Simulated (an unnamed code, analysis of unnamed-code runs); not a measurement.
# How often does F try the jump in BaSnF6 (R-3)?, part 2 of 2

Aim: the prefactor of a hop in BaSnF6 (R-3) (V_F hop (2.7 Å), charge 0) from the modes of the moving atom at the start and at the top of a path found beforehand. Model: a cell of 64 host atoms with 1 F taken out.

unnamed code; plane-wave PAW DFT, PBEsol; finite-difference force constants of the moving atom alone.

So far. Step 2 (Vibrations of the moving atom at the start point): The three modes are 157, 191 and 395 cm⁻¹: all real, a minimum for this atom with the others held.

### 3. Vibrations of the moving atom at the top of the path

The same at the top, where the mode along the path should be imaginary.

Input file q0_M1.top.modes/input.yaml:

```yaml
crystal:
  lattice:
    - [7.42103056, 4.28453396, 4.90544126]
    - [-7.42103056, 4.28453396, 4.90544126]
    - [0.0, -8.56906801, 4.90544117]
  atoms:
    - { symbol: Ba, position: [0.00116495, 0.00177979, 0.00442758] }
    - { symbol: Sn, position: [0.25601324, 0.25058813, 0.25271891] }
[... 4 atom lines left out ...]
    - { symbol: F, position: [0.37779975, 0.41650351, 0.22012805] }
[... 30 atom lines left out ...]
    - { symbol: F, position: [0.70867348, 0.38741021, 0.39862632] }
    - { symbol: F, position: [0.88645894, 0.40682693, 0.21059752] }
    - { symbol: F, position: [0.58084779, 0.27652809, 0.12006277] }
[... 5 atom lines left out ...]
    - { symbol: F, position: [0.72130294, 0.37816618, 0.9173592] }
[... 2 atom lines left out ...]
    - { symbol: Ba, position: [0.48546497, 0.49670964, -0.01008547] }
    - { symbol: Sn, position: [0.74538833, 0.76525561, 0.25455041] }
    - { symbol: F, position: [0.69585859, 0.55677142, 0.17061922] }
    - { symbol: F, position: [0.92079891, 0.72569875, 0.37928874] }
    - { symbol: F, position: [0.7151976, 0.88362163, 0.43211389] }
    - { symbol: F, position: [0.87929181, 0.92939676, 0.21797688] }
    - { symbol: F, position: [0.56931693, 0.78079348, 0.11702587] }
[... 7 atom lines left out ...]
    - { symbol: F, position: [0.58090207, 0.78345382, 0.63415377] }
  symmetry: { detect: false }
basis:
  ecutwfc: 420
  xc_grid: 2
hamiltonian:
  xc: pbesol
kpoints:
  mp_grid: { grid: [1, 1, 1], shift: [0.25, 0.25, 0.25] }
magnetization:
  spin_polarized: true
  initial_magnetization: 1
  spin_locking: { lock_magnetization: hard }
scf:
  occupations: { method: fixed }
  max_iter: 150
phonons:
  supercell: [1, 1, 1]
  displaced_sites: [50]
  amplitude: 0.02
```

Started as:

```sh
$ dft run input.yaml --threads 8 --pin off --max-ram 26378MiB --backend cpu --events-out ev --progress --plain --runs-dir out
```

Numbers of over 12 decimals in the logs are rounded to 6 here.

Log:

```text
[...]
Crystal: 63 atoms, lattice volume = 935.830 Å³
Basis set: ecut = 420 eV, 18341 PW (Γ), exchange–correlation on 144×144×144 points (8 copies of the dense FFT grid, shifted against one another)
Bands: 324, of which v1, the nominal top of the filled ones, is band 261 counted from 1 (260 counted from 0)
Symmetry: 1 space group operations
k-points: 1
[...]
Starting moments: Σ|m| = 1 μB on 63 of 63 sites
[...]
SCF 1 converged in 12 iterations: F = -132181.263380 eV  dr2 = 7.40e-8
[...]
SCF iter   5: F=-132181.263380 eV  HF=-132181.263380 eV  |F-HF|=2.91e-11  |Δ(HF+E_count)|=  2.91e-11  Δρ=1.38e-7 (↑1.29e-7 ↓1.38e-7)  dr2=4.09e-10  dr2_m=3.12e-12  M=1.000 μB ∫|m|=1.096 μB  ethr=1.00e-12  ⟨swp⟩=19.0  Hψ=4644  notcnv=0
SCF 2 converged in 5 iterations: F = -132181.263380 eV  dr2 = 4.09e-10
[...]
SCF iter  10: F=-132181.261823 eV  HF=-132181.261823 eV  |F-HF|=0.00e0  |Δ(HF+E_count)|=  5.82e-11  Δρ=2.47e-8 (↑2.47e-8 ↓2.41e-8)  dr2=2.02e-11  dr2_m=4.04e-13  M=1.000 μB ∫|m|=1.096 μB  ethr=1.00e-12  ⟨swp⟩=4.0  Hψ=1965  notcnv=0
SCF 3 converged in 10 iterations: F = -132181.261823 eV  dr2 = 2.02e-11
[...]
SCF iter   7: F=-132181.262464 eV  HF=-132181.262464 eV  |F-HF|=5.82e-11  |Δ(HF+E_count)|=  1.16e-10  Δρ=4.39e-8 (↑3.51e-8 ↓4.39e-8)  dr2=4.04e-11  dr2_m=1.31e-12  M=1.000 μB ∫|m|=1.095 μB  ethr=1.00e-12  ⟨swp⟩=4.0  Hψ=1967  notcnv=0
SCF 4 converged in 7 iterations: F = -132181.262464 eV  dr2 = 4.04e-11
[...]
SCF iter  10: F=-132181.263329 eV  HF=-132181.263329 eV  |F-HF|=0.00e0  |Δ(HF+E_count)|=  2.91e-11  Δρ=4.27e-8 (↑3.53e-8 ↓4.27e-8)  dr2=3.32e-11  dr2_m=7.03e-13  M=1.000 μB ∫|m|=1.096 μB  ethr=1.00e-12  ⟨swp⟩=4.0  Hψ=1888  notcnv=0
SCF 5 converged in 10 iterations: F = -132181.263329 eV  dr2 = 3.32e-11
[...]
SCF iter   7: F=-132181.263356 eV  HF=-132181.263356 eV  |F-HF|=2.91e-11  |Δ(HF+E_count)|=  2.33e-10  Δρ=4.65e-8 (↑4.02e-8 ↓4.65e-8)  dr2=5.21e-11  dr2_m=1.08e-12  M=1.000 μB ∫|m|=1.096 μB  ethr=1.00e-12  ⟨swp⟩=4.5  Hψ=1968  notcnv=0
SCF 6 converged in 7 iterations: F = -132181.263356 eV  dr2 = 5.21e-11
[...]
SCF iter  10: F=-132181.262108 eV  HF=-132181.262108 eV  |F-HF|=2.91e-11  |Δ(HF+E_count)|=  1.46e-10  Δρ=2.37e-8 (↑2.37e-8 ↓2.36e-8)  dr2=1.90e-11  dr2_m=3.00e-13  M=1.000 μB ∫|m|=1.095 μB  ethr=1.00e-12  ⟨swp⟩=4.0  Hψ=1946  notcnv=0
SCF 7 converged in 10 iterations: F = -132181.262108 eV  dr2 = 1.90e-11
[...]
SCF iter   7: F=-132181.261486 eV  HF=-132181.261486 eV  |F-HF|=2.91e-11  |Δ(HF+E_count)|=  1.16e-10  Δρ=4.27e-8 (↑3.88e-8 ↓4.27e-8)  dr2=4.75e-11  dr2_m=1.09e-12  M=1.000 μB ∫|m|=1.096 μB  ethr=1.00e-12  ⟨swp⟩=4.0  Hψ=1967  notcnv=0
SCF 8 converged in 7 iterations: F = -132181.261486 eV  dr2 = 4.75e-11
SCF converged after 5 iterations
Magnetization: 1.0000 μB (261.0000 up, 260.0000 down)
Absolute magnetization: 1.0419 μB (∫|ρ↑−ρ↓|, with the PAW one-centre terms)
[...]
Per-site moments (μB) at R_I (Å): [(0.00102805, 1.109252), (5.054812922821291e-5, 0.816019), (0.000538825, 0.816019), [... 60 left out ...]
Free energy (F): -132181.263380 eV
[...]
Internal energy: -132181.263380 eV  (E = F + TS)
E sigma→0 (E₀):  -132181.263380 eV
Fermi energy:    7.263283 (↑ 7.263283, ↓ 3.466125) eV
[...]
--- Forces (eV/Å), atoms counted from 1 ---
  atom   1  Ba    -0.00414060     0.00154206     0.00268423
  atom   2  Sn    -0.00105440     0.00821304     0.00906213
  [... 35 atoms left out ...]
  atom  38  F      0.00021161     0.00059830    -0.00252303
  atom  39  F     -0.00456834    -0.00120480     0.00447413
  atom  40  F      0.00222060     0.00013665    -0.00334832
  [... 5 atoms left out ...]
  atom  46  F      0.00270892    -0.00029343     0.00127196
  [... 2 atoms left out ...]
  atom  49  Ba    -0.00545658     0.00420211     0.00106652
  atom  50  Sn     0.01093848    -0.01246938     0.00625413
  atom  51  F     -0.01613112    -0.00093876     0.01630357
  atom  52  F      0.00730166     0.00122931     0.00040624
  [... 1 atom left out ...]
  atom  54  F      0.00115638    -0.01347593    -0.01751748
  atom  55  F     -0.00362268     0.00645292    -0.00574859
  [... 8 atoms left out ...]
  max |Σ_I F_I| component: 2.11e-6 eV/Å
--- Band table (eV) ---
[...]
transpose residual: 1.4e-3 eV/Å²
[...]
frequencies among the named sites at Γ of the cell (cm⁻¹): -78.81 258.05 379.59
  unstable modes among the named sites: 1
  frequencies as built, with no sum rule (cm⁻¹): -78.80 258.05 379.59
  zero-point energy: 0.039528 eV/cell   skipped modes (ω ≤ 0): 1, of them read as no rigid motion or as one in doubt: 1 (1.000e0 modes/cell left out, lowest -78.81 cm⁻¹)
[...]
```

Wall time 2.6 min (8 threads of Arm Neoverse V1, shared host); peak memory 3.2 GiB; 20 min of CPU time.

Read from the output:

```yaml
free_energy: -132181.2634 eV
total_moment: 1 μB
integral_of_the_absolute_spin_density: 1.042 μB
spin_contamination: 7.84e-4
frequencies_of_moving_atom: -78.81, 258.1, 379.6 cm⁻¹ (negative: imaginary)
```

The three modes are 79i, 258 and 380 cm⁻¹: one imaginary, a saddle of first order for this atom with the others held.

### 4. Attempt frequency and hop rate

Analysis of the runs above: harmonic transition-state theory from the moving atom's modes alone (Vineyard), PBEsol.

It gives:

| Quantity | Value |
| --- | --- |
| attempt frequency | 3.605 THz |

Table of hop rate by temperature:

```tsv
temperature (K)	hop rate (1/s)
200	0.460
300	9141
400	1.3e6
600	1.8e8
800	2.2e9
1000	9.5e9
```

### 5. Outcome

```
attempt frequency (attempt frequency and hop rate) : 3.61 THz
```

What this shows: The attempt frequency, the product of the three frequencies at the start over that of the two real ones at the top (Vineyard), is 3.6 THz. With the barrier of 0.51 eV it gives 1.8e+08 hops a second at 600 K along this one path; equivalent neighbouring sites multiply that. The host's atoms were held, though they move along the path too, so the prefactor is rough. Keep in mind: one k-point off the zone centre stands for the whole zone; PBEsol makes the gap too small and tends to spread out bound carriers; spin–orbit coupling, which can matter with heavy atoms, is left out.

[Logs are printed without paths, hosts, clocks, repeated set-up lines and the standing remarks that a program may print on its own settings, such as how far it seeks lower states.]

[Hosts, paths, dates, database ids (printed as entryN), source tags and the programs' standing remarks are cut or masked in the printed files.]
